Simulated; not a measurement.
## BN (F-43m): optical mode 2 T2, doublet against strain, fitted and tested on a withheld row

System: BN (F-43m), 1 B and 1 N in the cell. From the study “BN (F-43m) under uniaxial strain along [001]”.

Method: DFT PBE, scalar-relativistic, plane waves, PAW; PAW set soft_1. Settings shared by all rows: cutoff 420 eV, 12×12×12 k-mesh. These are harmonic frequencies at zero temperature: anharmonic shifts, linewidths and thermal expansion are left out. Only the zone centre was solved, so an instability at another wavevector cannot show here.

Without the LO-TO term; optical modes are counted from below at rest and tracked from member to member by their patterns, and modes that stay within 0.3 cm⁻¹ of each other stand once; labels, where given, are those at rest; the edges not held and the atoms are relaxed in each cell.

Results; the value marked ? is withheld:

| strain (%) | optical mode 2 T2, doublet (cm⁻¹) |
| --- | --- |
| -4 | 1043.39 |
| -3 | 1039.84 |
| -2 | 1035.63 |
| -1 | 1030.77 |
| 0 | 1025.29 |
| 1 | 1019.32 |
| 2 | 1012.84 |
| 3 | 1005.90 |
| 4 | ? |

What optical mode 2 T2, doublet should the row at strain = 4 % hold? Fit a suitable law to the other rows.

**Law.** A mode that keeps its pattern shifts smoothly with strain, linearly at first; a cubic holds the slope and its change. In symbols, ω = c0 + c1 x + c2 x² + c3 x³, x in %, with optical mode 2 T2, doublet in cm⁻¹.

**Fit.** Least squares on 8 rows gives c0 = 1025.31, c1 = -5.7297, c2 = -0.27034 and c3 = 0.0080303.

| strain (%) | computed | fit | computed − fit |
| --- | --- | --- | --- |
| -4 | 1043.39 | 1043.389 | 0.001 |
| -3 | 1039.84 | 1039.849 | -0.009 |
| -2 | 1035.63 | 1035.624 | 0.006 |
| -1 | 1030.77 | 1030.761 | 0.009 |
| 0 | 1025.29 | 1025.310 | -0.020 |
| 1 | 1019.32 | 1019.318 | 0.002 |
| 2 | 1012.84 | 1012.833 | 0.007 |
| 3 | 1005.90 | 1005.905 | -0.005 |

At zero strain the mode shifts by -5.73 cm⁻¹, or -0.559 %, for each percent of strain.

**Prediction.** At strain = 4 % the law predicts 998.580 cm⁻¹. The computed value is 998.51 cm⁻¹, 0.070 below the prediction (under 0.1 % of it). The row lies beyond the fitted rows, so this is an extrapolation. The miss is 7.6 times the rms residual of the fit, 0.009.

Measured cost of this study's runs, whether or not they are used above (PBE, BN, 2 atoms, k-mesh 12×12×12, cutoff 420 eV), all on 4 threads of Intel Xeon at 2.50GHz (Skylake/Cascade Lake), shared host:

| run | runs | wall time |
| --- | --- | --- |
| cell relaxation | 10 | 2.3 to 12 s each |
| DFPT phonons | 9 | 9.5 to 41 s each |

[Hosts, paths, dates, database ids (printed as entryN), source tags and the programs' standing remarks are cut or masked in the printed files.]
